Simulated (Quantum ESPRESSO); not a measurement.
# TiO2 (Anatase): band edges, effective masses and transport, part 4 of 7

Wanted: the gap, valleys, effective masses and constant-relaxation-time transport of TiO2 (Anatase).

Quantum ESPRESSO 7.5; DFT PBEsol, scalar-relativistic, plane waves, GBRV ultrasoft pseudopotentials.

So far, gap on the ground-state mesh (eV): step 2 (a first look on a coarse mesh) 2.12; step 3 (relaxation) 2.14. The relaxed cell has a = 3.772, c = 9.551 Å (conventional setting).

## 5. Bands over the whole zone

Transport needs the bands over the whole zone. They are solved at fixed density on 12×12×12 points, with empty bands.

The input, nscf.in:

```
&CONTROL
  verbosity = 'high'
  calculation = 'nscf'
  prefix      = 'x'
  outdir      = './tmp'
  pseudo_dir  = './pseudo'
/
&SYSTEM
  nbnd = 36
  ibrav       = 0
  nat         = 6
  ntyp        = 2
  ecutwfc     = 45.0
  ecutrho     = 270.0
  occupations = 'fixed'
/
&ELECTRONS
  diago_full_acc = .true.
  diago_thr_init = 1.0d-9
  conv_thr         = 1.0d-12
  mixing_beta      = 0.7
  electron_maxstep = 100
/
ATOMIC_SPECIES
 Ti     47.8670  Ti.upf
 O      15.9990  O.upf
CELL_PARAMETERS angstrom
    -1.886149862    1.886149862    4.775344986
     1.886149862   -1.886149862    4.775344986
     1.886149862    1.886149862   -4.775344986
ATOMIC_POSITIONS crystal
 Ti     0.000000000   0.000000000   0.000000000
 Ti     0.750000000   0.250000000   0.500000000
 O      0.207620695   0.207620695   0.000000000
 O      0.957620695   0.457620695   0.500000000
 O      0.542379305   0.042379305   0.500000000
 O      0.792379305   0.792379305   0.000000000
K_POINTS automatic
 12 12 12 0 0 0
```

Launch:

```console
OMP_NUM_THREADS=1 mpirun -n 4 pw.x -nk 4 -in nscf.in > nscf.out
```

Output:

```text
[banner, memory and clock lines left out]
Program PWSCF v.7.5

     Atomic positions and unit cell read from directory:
     ./tmp/x.save/

     Message from routine setup:
     using ibrav=0 with symmetry is DISCOURAGED, use correct ibrav instead

     G-vector sticks info

     bravais-lattice index     =            0
     lattice parameter (alat)  =      10.3365  a.u.
     unit-cell volume          =     458.5785 (a.u.)^3
     number of atoms/cell      =            6
     number of atomic types    =            2
     number of electrons       =        48.00
     number of Kohn-Sham states=           36
     kinetic-energy cutoff     =      45.0000  Ry
     charge density cutoff     =     270.0000  Ry
     Exchange-correlation= SLA  PW   PSX  PSC
                           (   1   4  10   8   0   0   0)

     celldm(1)=  10.336481  celldm(2)=   0.000000  celldm(3)=   0.000000
     celldm(4)=   0.000000  celldm(5)=   0.000000  celldm(6)=   0.000000

     crystal axes: (cart. coord. in units of alat)
               a(1) = (  -0.344828   0.344828   0.873033 )
               a(2) = (   0.344828  -0.344828   0.873033 )
               a(3) = (   0.344828   0.344828  -0.873033 )

     reciprocal axes: (cart. coord. in units 2 pi/alat)
               b(1) = (  0.000000  1.449999  0.572716 )
               b(2) = (  1.449999  0.000000  0.572716 )
               b(3) = (  1.449999  1.449999  0.000000 )

     PseudoPot. # 1 for Ti read from file:
     ./pseudo/Ti.upf
     Pseudo is Ultrasoft + core correction, Zval = 12.0
     Using radial grid of  851 points,  6 beta functions with:
                l(1) =   0
                l(2) =   0
                l(3) =   1
                l(4) =   1
                l(5) =   2
                l(6) =   2
     Q(r) pseudized with  6 coefficients,  rinner =    1.000   1.000   1.000
                                                       1.000   1.000

     PseudoPot. # 2 for O  read from file:
     ./pseudo/O.upf
     Pseudo is Ultrasoft + core correction, Zval =  6.0
     Using radial grid of  737 points,  5 beta functions with:
                l(1) =   0
                l(2) =   0
                l(3) =   1
                l(4) =   1
                l(5) =   2
     Q(r) pseudized with  8 coefficients,  rinner =    0.900   0.900   0.900
                                                       0.900   0.900

     atomic species   valence    mass     pseudopotential
     Ti               12.00    47.86700     Ti( 1.00)
     O                 6.00    15.99900     O ( 1.00)

     16 Sym. Ops., with inversion, found ( 8 have fractional translation)

   Cartesian axes

     site n.     atom                  positions (alat units)
         1        Ti     tau(   1) = (   0.0000000   0.0000000   0.0000000  )
         2        Ti     tau(   2) = (   0.0000000   0.3448279   0.4365167  )
         3        O      tau(   3) = (   0.0000000  -0.0000000   0.3625196  )
         4        O      tau(   4) = (   0.0000000   0.3448279   0.7990364  )
         5        O      tau(   5) = (   0.0000000   0.3448279   0.0739971  )
         6        O      tau(   6) = (   0.0000000  -0.0000000   1.3835474  )

   Crystallographic axes

     site n.     atom                  positions (cryst. coord.)
         1        Ti     tau(   1) = (  0.0000000  0.0000000  0.0000000  )
         2        Ti     tau(   2) = (  0.7500000  0.2500000  0.5000000  )
         3        O      tau(   3) = (  0.2076207  0.2076207 -0.0000000  )
         4        O      tau(   4) = (  0.9576207  0.4576207  0.5000000  )
         5        O      tau(   5) = (  0.5423793  0.0423793  0.5000000  )
         6        O      tau(   6) = (  0.7923793  0.7923793  0.0000000  )

     number of k points=   163
                       cart. coord. in units 2pi/alat
        k(    1) = (   0.0000000   0.0000000   0.0000000), wk =   0.0011574
        k(    2) = (   0.1208332   0.1208332   0.0000000), wk =   0.0046296
        k(    3) = (   0.2416665   0.2416665   0.0000000), wk =   0.0046296
        k(    4) = (   0.3624997   0.3624997   0.0000000), wk =   0.0046296
        k(    5) = (   0.4833329   0.4833329   0.0000000), wk =   0.0046296
        k(    6) = (   0.6041662   0.6041662   0.0000000), wk =   0.0046296
        [...]

                       cryst. coord.
        k(    1) = (   0.0000000   0.0000000   0.0000000), wk =   0.0011574
        k(    2) = (   0.0000000  -0.0000000   0.0833333), wk =   0.0046296
        k(    3) = (   0.0000000  -0.0000000   0.1666667), wk =   0.0046296
        k(    4) = (  -0.0000000   0.0000000   0.2500000), wk =   0.0046296
        k(    5) = (   0.0000000  -0.0000000   0.3333333), wk =   0.0046296
        k(    6) = (  -0.0000000   0.0000000   0.4166667), wk =   0.0046296
        [...]

     Dense  grid:    34327 G-vectors     FFT dimensions: (  60,  60,  60)

     Smooth grid:    18683 G-vectors     FFT dimensions: (  48,  48,  48)

     Dynamical RAM for                 wfc:       1.28 MB

     Dynamical RAM for     wfc (w. buffer):       1.28 MB

     Dynamical RAM for           str. fact:       1.05 MB

     Dynamical RAM for           local pot:       0.00 MB

     Dynamical RAM for          nlocal pot:       3.14 MB

     Dynamical RAM for                qrad:       2.64 MB

     Dynamical RAM for          rho,v,vnew:       6.52 MB

     Dynamical RAM for           G-vectors:       2.11 MB

     Dynamical RAM for          h,s,v(r/c):       0.24 MB

     Dynamical RAM for          <psi|beta>:       0.05 MB

     Dynamical RAM for                 psi:       2.57 MB

     Dynamical RAM for                hpsi:       2.57 MB

     Dynamical RAM for                spsi:       2.57 MB

     Dynamical RAM for      wfcinit/wfcrot:       2.60 MB

     Dynamical RAM for           addusdens:      25.27 MB

     Check: negative core charge=   -0.000006

     The potential is recalculated from file :
     ./tmp/x.save/charge-density

     negative rho (up, down):  2.157E-03 0.000E+00
     Starting wfcs are   36 randomized atomic wfcs

     Band Structure Calculation
     Davidson diagonalization with overlap

     Computing kpt #:     1  of    41 on this pool

     Computing kpt #:     2  of    41 on this pool

     Computing kpt #:     3  of    41 on this pool

     Computing kpt #:     4  of    41 on this pool

     Computing kpt #:     5  of    41 on this pool

     Computing kpt #:     6  of    41 on this pool

     Computing kpt #:     7  of    41 on this pool

     Computing kpt #:     8  of    41 on this pool

     Computing kpt #:     9  of    41 on this pool

     Computing kpt #:    10  of    41 on this pool

     Computing kpt #:    11  of    41 on this pool

     Computing kpt #:    12  of    41 on this pool

     Computing kpt #:    13  of    41 on this pool

     Computing kpt #:    14  of    41 on this pool

     Computing kpt #:    15  of    41 on this pool

     Computing kpt #:    16  of    41 on this pool

[...]
Computing kpt #:    34  of    41 on this pool

     Computing kpt #:    35  of    41 on this pool

     Computing kpt #:    36  of    41 on this pool

     Computing kpt #:    37  of    41 on this pool

     Computing kpt #:    38  of    41 on this pool

     Computing kpt #:    39  of    41 on this pool

     Computing kpt #:    40  of    41 on this pool

     Computing kpt #:    41  of    41 on this pool

     ethr =  1.00E-09,  avg # of iterations = 19.8

     End of band structure calculation

          k = 0.0000 0.0000 0.0000 (  2339 PWs)   bands (ev):

   -48.8190 -48.7557 -25.4263 -25.1805 -25.1805 -25.1066 -25.1066 -25.0138
   -10.3313  -9.2764  -9.1338  -8.7836   3.2437   3.3728   3.3728   3.7478
     5.1387   5.1387   5.2129   6.4618   6.4695   6.4695   6.7705   6.7705
     9.3507  10.1015  11.2925  11.2925  11.3150  11.3150  12.4188  12.6418
    12.6936  13.5838  14.7286  19.1217

          k = 0.1208 0.1208 0.0000 (  2339 PWs)   bands (ev):

   -48.8177 -48.7565 -25.4255 -25.1940 -25.1850 -25.1141 -25.1067 -25.0112
   -10.2617  -9.2331  -9.1042  -8.7628   3.2191   3.2290   3.2911   3.7526
     4.9952   5.2145   5.2983   6.2982   6.3230   6.4120   6.4799   6.8695
     9.6735  10.1504  10.9698  11.1480  11.1778  11.2773  12.7320  12.8210
    13.0447  13.7015  14.9754  19.1998

          k = 0.2417 0.2417 0.0000 (  2339 PWs)   bands (ev):

   -48.8138 -48.7589 -25.4232 -25.2282 -25.1969 -25.1346 -25.1058 -25.0077
   -10.0644  -9.1172  -9.0206  -8.7068   2.8964   3.0933   3.1825   3.8005
     4.6644   5.2138   5.3719   5.7019   5.8917   6.0512   6.5826   6.9937
    10.2002  10.3251  10.5309  10.9705  11.0003  11.3397  12.9160  13.5616
    13.6114  13.9601  15.6280  19.4223

          k = 0.3625 0.3625 0.0000 (  2325 PWs)   bands (ev):

   -48.8077 -48.7630 -25.4197 -25.2722 -25.2123 -25.1628 -25.1009 -25.0094
    -9.7733  -8.9690  -8.8989  -8.6334   2.6016   2.8802   3.0968   3.9432
     4.3392   4.7015   4.8042   5.2413   5.4255   6.2566   6.6430   7.0045
    10.2210  10.3991  10.7902  11.0046  11.0452  11.6053  13.1138  14.0574
    14.1725  14.2538  16.5520  19.6915

     [... levels at further points cut ...]
          k =-1.4500-1.4500-0.5727 (  2332 PWs)   bands (ev):

   -48.7875 -48.7875 -25.2238 -25.2238 -25.2049 -25.2049 -25.0819 -25.0819
    -9.7294  -9.7294  -9.0590  -9.0590   3.4599   3.4599   3.5016   3.5016
     5.1556   5.1556   5.8741   5.8741   5.9739   5.9739   7.1312   7.1312
     9.7125   9.7125  11.0553  11.0553  11.5642  11.5642  12.3129  12.3129
    13.1660  13.1660  16.6391  16.6391

     highest occupied, lowest unoccupied level (ev):     7.2450    9.3507

     XML data file, pseudopotentials, collected wavefunctions
```

It took 54 s on 4 MPI ranks of Arm Neoverse V1, shared host; peak memory 0.08 GiB; 3.6 min of CPU time.

Numbers from this step:

```
gap on the band mesh : 2.106 eV
```

[end of part 4 of 7]

[Launcher and loader lines and one remark on files are left out of these logs.]

[Logs are printed without paths, hosts, clocks, repeated set-up lines and the standing remarks that a program may print on its own settings, such as how far it seeks lower states.]

[Hosts, paths, dates, database ids (printed as entryN), source tags and the programs' standing remarks are cut or masked in the printed files.]
